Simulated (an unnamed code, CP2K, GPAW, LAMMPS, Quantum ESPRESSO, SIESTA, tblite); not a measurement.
# Which run comes nearest? Free surface of aqueous Ca2+ and SO4 2-, 6.5 mol of salt per kg of water at 360 K (189 atoms)

The cell holds 189 atoms: 75 O, 6 S, 102 H and 6 Ca. Its edges and angles: a = 10.669 Å, b = 10.669 Å, c = 25.709 Å, α = 90.0°, β = 90.0°, γ = 90.0°. 51 H2O, 6 Ca2+, 6 SO4 2- placed at random, at 1.85 g/cm³, as a film with 12 Å of vacuum; overlaps pushed apart, then 10 ps at 400 K with divalent ions of Li, Roberts, Chakravorty and Merz (J. Chem. Theory Comput. 9, 2733 (2013)); MMFF94 bonds, angles, torsions, charges and radii (Halgren, J. Comput. Chem. 17, 490 (1996)) in harmonic and 12-6 forms; SPC/E water (Berendsen, Grigera and Straatsma, J. Phys. Chem. 91, 6269 (1987)); charges of ions scaled by 0.85. Snapshot after 20 ps at 360 K and fixed volume. Vacuum lies along c.

Geometry: as in the input.

The reference, a calculation:

- method: Kohn-Sham DFT, PBE, SSSP efficiency 1.3.0 pseudopotentials, plane waves (Quantum ESPRESSO 7.5); sssp-pbe-1.3.0-efficiency, cutoffs 60/480 Ry, Γ point
- r.m.s. force component: 0.9757 eV/Å
- longest force: 7.064 eV/Å
- gap (highest filled to lowest empty level): 4.004 eV
- time: 24 min on 4 MPI ranks of Arm Neoverse V1, shared host
- CPU time: 1.6 h

Runs, in no order:
A. SIESTA PBE, DZP, shift 0.01 Ry, mesh 500 Ry: Kohn-Sham DFT, PBE, PseudoDojo 0.4.1 norm-conserving pseudopotentials (converted to PSML), numerical atomic orbitals (DZP), diagonalisation
B. SIESTA PBE, DZ, shift 0.01 Ry, mesh 500 Ry: Kohn-Sham DFT, PBE, PseudoDojo 0.4.1 norm-conserving pseudopotentials (converted to PSML), numerical atomic orbitals (DZ), diagonalisation
C. CP2K PBE, SZV-MOLOPT-SR, 600/50 Ry, OT DIIS: Kohn-Sham DFT, PBE, GTH-PBE pseudopotentials, Gaussian and plane waves, SZV-MOLOPT-SR-GTH, orbital transformation
D. GPAW RPBE, LCAO dzp, h 0.18 Å: Kohn-Sham DFT, RPBE, PAW, atomic orbitals (dzp)

Q: Order them from the smallest to the largest r.m.s. force difference.

A, D, B, C.

```tsv
run	Δ force, r.m.s. (meV/Å)	share of r.m.s. force (%)
A. SIESTA PBE, DZP, shift 0.01 Ry, mesh 500 Ry	256	26.3
D. GPAW RPBE, LCAO dzp, h 0.18 Å	532	54.5
B. SIESTA PBE, DZ, shift 0.01 Ry, mesh 500 Ry	2179	223
C. CP2K PBE, SZV-MOLOPT-SR, 600/50 Ry, OT DIIS	3127	320
```

With short bonds to hydrogen, sets of potentials differ among themselves by several per cent in forces even at converged cutoffs, so the reference isn't exact here either. The network of contacts between molecules at the start is that of the classical potential that made the cell, and needn't be the one that DFT or experiment would give. The electronic-structure runs sample only Γ, in a cell whose shortest periodic width is 11 Å.

[Logs are printed without paths, hosts, clocks, repeated set-up lines and the standing remarks that a program may print on its own settings, such as how far it seeks lower states.]

[Hosts, paths, dates, database ids (printed as entryN), source tags and the programs' standing remarks are cut or masked in the printed files.]

[The MMFF94 radii named for the starting cell were scaled by 0.96; in molecules described by MMFF94, hydrogen bound to N, O or S took a small fixed 12-6 site in their place.]
